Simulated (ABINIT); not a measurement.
Two runs on AlAs (F-43m).

```
Al As
1.0
     0.00000    2.83040    2.83040
     2.83040    0.00000    2.83040
     2.83040    2.83040    0.00000
Al As
1 1
Direct
  0.00000 0.00000 0.00000
  0.25000 0.25000 0.25000
```

The cell and positions come from the Crystallography Open Database and are kept as given unless a step says otherwise.

The first (ABINIT, G0W0 on PBE, norm-conserving files, 4×4×4 mesh, 131 bands, screening to 163.3 eV, Godby-Needs plasmon pole) moved the gap on the mesh from 1.44 eV to 1.93 eV.

**Question.** What gap does the second give (ABINIT, evGW on PBE, norm-conserving files, 4×4×4 mesh, 131 bands, screening to 163.3 eV, Godby-Needs plasmon pole, carried to self-consistency)?

2.15 eV, that is +0.23 eV from the first. Updating W too weakens the screening and widens the gap further.

The 4×4×4 mesh is coarse for this cell, which bears on the long-range parts of exchange and screening.

In the updated screening the q = 0 part is built from Kohn-Sham bands under a rigid shift, the other q from the quasiparticle levels.

Wall times in the study that this comes from, which may hold more runs than are used here (ABINIT, PBE, AlAs, 2 atoms, cutoff 44 Ha), all on 4 MPI ranks of Arm Neoverse V1, shared host:

| run | k-mesh | bands | screening cutoff | frequencies | runs | wall time |
| --- | --- | --- | --- | --- | --- | --- |
| SCF | 6×6×6 | – | – | – | 1 | 14 s |
| states at fixed density | 4×4×4 | 139 | – | – | 1 | 1.7 min |
| screening | 4×4×4 | 131 | 6 Ha | plasmon pole | 1 | 37 s |
| G0W0 self-energy | 4×4×4 | 131 | 6 Ha | plasmon pole | 1 | 9.9 s |
| screening, one cycle | 4×4×4 | 131 | 6 Ha | plasmon pole | 4 | 8.4 to 33 s each |
| evGW self-energy, one cycle | 4×4×4 | 131 | 6 Ha | plasmon pole | 2 | 73 s each |

Each time is that of one step. Some steps read the files of earlier runs, which need not all be listed here.

[Paths, hosts, dates, memory and timing lines, banners, echoed tables and standing remarks are left out of the program output.]

[Logs are printed without paths, hosts, clocks, repeated set-up lines and the standing remarks that a program may print on its own settings, such as how far it seeks lower states.]

[Runs of the session that timed out or met a known fault of the program may be left out.]

[Hosts, paths, dates, database ids (printed as entryN), source tags and the programs' standing remarks are cut or masked in the printed files.]

[G0W0 gaps are taken among the corrected bands and points alone; a level outside them can change the order at an edge.]

[Where the unnamed code stands beside ABINIT at settings called matched, ABINIT's density can come from a denser mesh and the files from another edition; pairs whose starting gaps differed by over 0.03 eV were left out, so agreement reads better than it is.]
